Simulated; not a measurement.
## BeSe: electronic free energy of the static lattice less the lowest against volume, fitted and tested on a withheld row

The database entry behind the starting cell differs from later determinations by our own check (about 1.3 % short), so it need not match the best structure at ambient conditions.

System: BeSe, 1 Be and 1 Se in the cell, space group F-43m. From the study “BeSe (F-43m): phonons against volume”.

Method: DFT LDA, scalar-relativistic, plane waves, PAW. Settings shared by all rows: cutoff 420 eV, 12×12×12 k-mesh, fixed occupations.

Each row is one run; the cell is scaled evenly and the fractional positions agree within 0.0002.

Computed values, one withheld (times on 4 threads of Arm Neoverse V2, shared host):

| volume (Å³/atom) | electronic free energy of the static lattice less the lowest (meV/atom) | time |
| --- | --- | --- |
| 15.909 | 3.124 | 0.76 s |
| 16.155 | 0.050 | 0.78 s |
| 16.647 | 0.000 | 0.84 s |
| 16.893 | ? | 0.82 s |
| 17.221 | 8.973 | 0.85 s |

**Question.** Choose a law, fit it, and give the withheld electronic free energy of the static lattice less the lowest (volume = 16.893 Å³/atom).

**Law.** Energy against volume follows the Birch–Murnaghan form, which is a polynomial in the Eulerian strain: second order (which fixes B′ at 4), a parabola in t = (V/16.647)^(−2/3) − 1. In symbols, E = c0 + c1 t + c2 t², with electronic free energy of the static lattice less the lowest in meV/atom.

**Fit.** Least squares on 4 rows gives c0 = 0.0018066, c1 = -189.422 and c2 = 9487.88.

| volume (Å³/atom) | t | computed | fit | computed − fit |
| --- | --- | --- | --- | --- |
| 15.909 | 0.030692 | 3.124 | 3.1255 | -0.0015 |
| 16.155 | 0.020202 | 0.050 | 0.0472 | 0.0028 |
| 16.647 | 0 | 0.000 | 0.0018 | -0.0018 |
| 17.221 | -0.022346 | 8.973 | 8.9725 | 0.0005 |

The slope vanishes at t = 0.009982, so the minimum lies at V = 16.647 × (1 + t)^(−3/2) = 16.4 Å³/atom. There B = V d²E/dV² = (4/9)(1 + t)² (d²E/dt²) / V = 84 GPa.

**Prediction.** At volume = 16.893 Å³/atom, t = -0.0097319, so the law predicts 2.7438 meV/atom. The computed value is 2.741 meV/atom, 0.0028 below the prediction. The row lies between fitted rows, so this is an interpolation.

[Hosts, paths, dates, database ids (printed as entryN), source tags and the programs' standing remarks are cut or masked in the printed files.]

[A step with changed settings may run another functional than the one named; its input shows which.]
